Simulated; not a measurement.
# Trilayer T-PtS2: surface electronic structure, part 2 of 2

How far below the vacuum do the levels of trilayer T-PtS2 lie, and where along the normal do they sit?

DFT, PBEsol, plane-wave PAW, default files, scalar-relativistic (the session's first sound run).

So far, upper vacuum level less the lowest empty level (Kohn–Sham affinity) (eV): step 2 (relaxing the atoms) 4.76.

## (3) Bands by layer (continued)

Shapes are the site's partial DOS without matrix elements, which overweights lines from ligand s bands. The intensity by emission energy less the core level's binding energy, zero at the valence-band maximum; read off at these points; values in % of the unpolarised maximum:

```csv
emission energy less the core level's binding energy (eV),S K-beta,"S K-beta, E along x","S K-beta, E along y","S K-beta, E along z","S L2,3",Pt L-beta5
-17.0,1.11,0.995,0.995,1.34,7.63,9.30
-16.0,1.83,1.54,1.54,2.41,19.7,11.4
-15.0,3.10,2.51,2.51,4.29,47.6,14.0
-14.0,4.11,3.18,3.18,5.95,92.4,16.7
-13.0,3.63,2.86,2.86,5.16,75.4,19.6
-12.0,3.06,2.85,2.85,3.46,22.4,22.9
-11.0,3.73,3.84,3.84,3.52,8.07,28.0
-10.0,5.97,6.37,6.37,5.16,4.30,35.8
-9.0,13.1,14.3,14.3,10.8,3.02,47.4
-8.0,39.2,43.0,43.0,31.6,3.89,62.4
-7.0,71.8,81.7,81.7,51.8,6.30,78.3
-6.7,74.8,85.5,85.5,53.2,7.35,82.6
-6.6,74.9,85.6,85.6,53.7,7.78,84.0
-6.0,70.8,77.1,77.1,58.1,10.4,91.2
-5.0,68.1,68.9,68.9,66.3,11.9,98.8
-4.0,59.1,61.6,61.6,54.2,6.32,99.2
-3.0,77.5,72.3,72.3,88.0,8.04,91.2
-2.0,99.8,84.6,84.6,130,5.25,76.5
-1.0,61.7,50.1,50.1,84.9,2.66,59.2
0.0,19.4,14.6,14.6,28.9,1.14,43.7
1.0,6.11,5.14,5.14,8.05,0.389,31.9
```

The spectra weight each projected shell by its atomic cross section (Dirac–Hartree–Slater) and angular factor, for unpolarised light with the analyser at 54.7° from the beam. Broadening, on top of any smearing of the DOS itself: a Gaussian of 0.45 eV and a Lorentzian of 0.05 eV plus 0.08 times the binding energy (full widths), Fermi edge at 300 K. Each atom is damped by exp[−depth/(λ cos θ)], θ = 0° from the normal, λ from the universal curve. Curves are cut 10 eV under the photon energy, above any shell that the free atom's threshold puts out of reach, or at the lower edge of the window: 11.2 eV at 21.2 eV, 17.9 eV at 150 eV, 17.9 eV at 600 eV, 17.9 eV at 1486.7 eV and 17.9 eV at 5950 eV. A star in tables and legends marks shells that hold the states left over by the projection (1.1 % of the filled ones), a stand-in for orbitals that the files don't project on. Dipole terms alone, which is rough above 3 keV; no background, satellites or final-state effects.

How the area divides among the shells (%):

```csv
shell,21.2 eV,150 eV,600 eV,1486.7 eV,5950 eV
S 3s,0.0,23.0,19.3,14.3,13.9
S 3p,23.5,58.0,24.6,8.8,2.5
Pt 6s,0.1,0.4,0.7,0.8,2.1
Pt 5d,76.3,18.5,55.3,76.0,81.3
```

Regions along c: top from 15.9 to 23.4 Å, middle from 11.4 to 15.9 Å.

States with weight above 0.08 nearest the zero at K of the zone, within the window kept, -7.8 to 4.6 eV (levels that the program groups as degenerate share a row):

```csv
E (eV),"weight, total","weight, top","weight, middle"
-3.83,1.00,0.50,0.00
-3.82,1.00,0.49,0.02
-3.45,1.00,0.38,0.25
-2.82,1.00,0.27,0.45
-2.40,2.00,0.41,1.17
-2.09,2.00,0.86,0.28
-1.78,2.00,0.73,0.55
0.49,2.00,0.67,0.66
1.25,2.00,0.82,0.36
2.09,2.00,0.52,0.96
```

States with weight above 0.08 nearest the zero at Γ of the zone, within the window kept, -7.8 to 4.6 eV (levels that the program groups as degenerate share a row):

```csv
E (eV),"weight, total","weight, top","weight, middle"
-2.02,2.00,0.33,1.34
-2.00,1.00,0.50,0.00
-2.00,1.00,0.50,0.01
-1.65,2.00,0.98,0.05
-1.45,2.00,0.69,0.62
-0.88,1.00,0.28,0.43
0.00,1.00,0.26,0.48
1.42,2.00,0.45,1.09
2.00,2.00,0.96,0.08
2.47,2.00,0.59,0.82
```

States with weight above 0.08 nearest the zero at M of the zone, within the window kept, -7.8 to 4.6 eV (levels that the program groups as degenerate share a row):

```csv
E (eV),"weight, total","weight, top","weight, middle"
-2.96,1.00,0.48,0.04
-2.89,1.00,0.49,0.02
-2.31,1.00,0.34,0.33
-1.59,1.00,0.26,0.47
1.06,1.00,0.24,0.53
1.15,1.00,0.25,0.50
1.71,1.00,0.48,0.05
1.79,1.00,0.48,0.04
1.97,1.00,0.28,0.43
2.46,1.00,0.28,0.43
```

The largest force component on a free atom is 0.115 eV/Å. The relaxation held a dispersion term that this run leaves out, so the two needn't agree; the term doesn't enter the levels.

## (4) With spin–orbit coupling

This step: DFT, PBEsol, plane-wave PAW, default files, with spin-orbit coupling.

Spin–orbit coupling splits and shifts levels of heavy atoms, so the bands are solved again with spinors.

input.yaml reads:

```yaml
crystal:
  lattice:
    - [3.5432000002, 0.0, 0.0]
    - [-1.7716000001, 3.0685012108, 0.0]
    - [0.0, 0.0, 27.3652152]
  atoms:
    - { symbol: S, position: [0.3333333333, 0.6666666667, 0.7080845017] }
    - { symbol: Pt, position: [0.0, 0.0, 0.6633491024] }
    - { symbol: S, position: [0.6666666667, 0.3333333333, 0.6199132794] }
    - { symbol: S, position: [0.3333333333, 0.6666666667, 0.5437266135] }
    - { symbol: Pt, position: [0.0, 0.0, 0.5] }
    - { symbol: S, position: [0.6666666667, 0.3333333333, 0.4562733865] }
    - { symbol: S, position: [0.3333333333, 0.6666666667, 0.3800867206] }
    - { symbol: Pt, position: [0.0, 0.0, 0.3366508976] }
    - { symbol: S, position: [0.6666666667, 0.3333333333, 0.2919154983] }
kpoints:
  mp_grid: { grid: [12, 12, 1] }
  band_path:
    path:
      - [0.3333333333333, 0.3333333333333, 0.0]
      - [0.0, 0.0, 0.0]
      - [0.5, 0.0, 0.0]
      - [0.3333333333333, 0.3333333333333, 0.0]
    npoints: 20
scf:
  occupations: { method: fermi_dirac, width: 0.02 }
  n_extra_bands: 20
hamiltonian:
  xc: pbesol
  pseudopotentials: { kind: paw_fr }
output:
  forces: true
  write_potential: true
  volumetric_format: []
  fatbands: true
magnetization:
  noncollinear: true
  spin_orbit: true
```

Command:

```console
> dft run input.yaml --threads 4 --pin off --max-ram 10240MiB --backend cpu --events-out ev --progress --plain --runs-dir out
```

The job ended after 3.2 min (4 threads of Intel Xeon 6975P-C (Granite Rapids), shared host; peak memory 3 GiB).

Numbers from this step:

- free energy: -42566.4461 eV
- Fermi energy: 4.112 eV
- gap on the k-mesh: 0.4309 eV
- gap on the path: 0.388 eV
- least direct gap on the path: 1.104 eV
- valence top on path: 0.0054 eV
- upper vacuum level less the lowest empty level (Kohn–Sham affinity): 4.818 eV

The electronic bands at the labelled points (eV, zero at the valence-band maximum; v1 is the highest filled band, c1 the lowest empty one):

```csv
point,v4,v3,v2,v1,c1,c2,c3,c4
K,-1.89,-1.89,-1.68,-1.68,0.43,0.43,0.64,0.64
halfway,-1.18,-1.18,-0.75,-0.75,0.49,0.49,0.86,0.86
Γ,-0.88,-0.88,0.00,0.00,1.29,1.29,1.56,1.56
halfway,-1.18,-1.18,-0.66,-0.66,0.52,0.52,0.91,0.91
M,-2.27,-2.27,-1.58,-1.58,1.06,1.06,1.17,1.17
halfway,-1.73,-1.73,-1.55,-1.55,0.75,0.75,1.06,1.06
K,-1.89,-1.89,-1.68,-1.68,0.43,0.43,0.64,0.64
```

Side by side:

```csv
quantity,this run,base run,difference
"ionisation potential, upper face (eV)",5.2064,5.2061,3.0e-4
upper vacuum level less the lowest empty level (Kohn–Sham affinity) (eV),4.8184,4.8591,-0.0407
gap on the path (eV),0.388,0.347,0.0410
gap on the k-mesh (eV),0.43093,0.41233,0.0186
```

The two runs differ clearly in the gap on the path: 0.388 eV against 0.347 eV.

## (5) Outcome

```yaml
ionisation_potential: 5.21 eV
electron_affinity_kohn_sham: 4.86 eV
pt_5d_centre_of_the_filled_part_above_minus_10_ev_from_the_plotted_curve_middle: -4.66 eV
```

**Reading.** The valence top of trilayer T-PtS2 lies 5.21 eV below the vacuum and the lowest empty level 4.86 eV without spin–orbit coupling (5.21 and 4.82 eV with it). The gap on the path is indirect, between two points on the line from K to Γ; with spin–orbit coupling it is indirect, between two points on the line from K to Γ, 0.39 eV. At 21.2 eV the valence spectrum has its highest listed peaks within 10.8 eV at 2.3 eV (Pt 5d), 3.4 eV (Pt 5d), 4.8 eV (Pt 5d) and 6.7 eV (Pt 5d). At 1486.7 eV the valence spectrum has its highest listed peaks within 13 eV at 3.4 eV (Pt 5d), 4.8 eV (Pt 5d) and 6.6 eV (Pt 5d). The shell named is the one with most of the intensity, cross sections included, not always the one with most states there. With spin-orbit coupling on, the ionisation potential stays within 0.02 eV. The in-plane lattice is the parent's, not this functional's own, and band edges are sensitive to such strain. Where the k-mesh misses a band edge that the path finds, ionisation potential and affinity are moved to the path's edges (steps: bands and soc). The affinity uses the Kohn–Sham gap, which is too small, so the true affinity is lower and the true ionisation potential usually higher.

[Logs are printed without paths, hosts, clocks, repeated set-up lines and the standing remarks that a program may print on its own settings, such as how far it seeks lower states.]

[Hosts, paths, dates, database ids (printed as entryN), source tags and the programs' standing remarks are cut or masked in the printed files.]

[Maps of the electrostatic potential energy from the program leave out the sawtooth potential of an applied field or a dipole correction, so their vacuum need not be flat; work functions include it.]
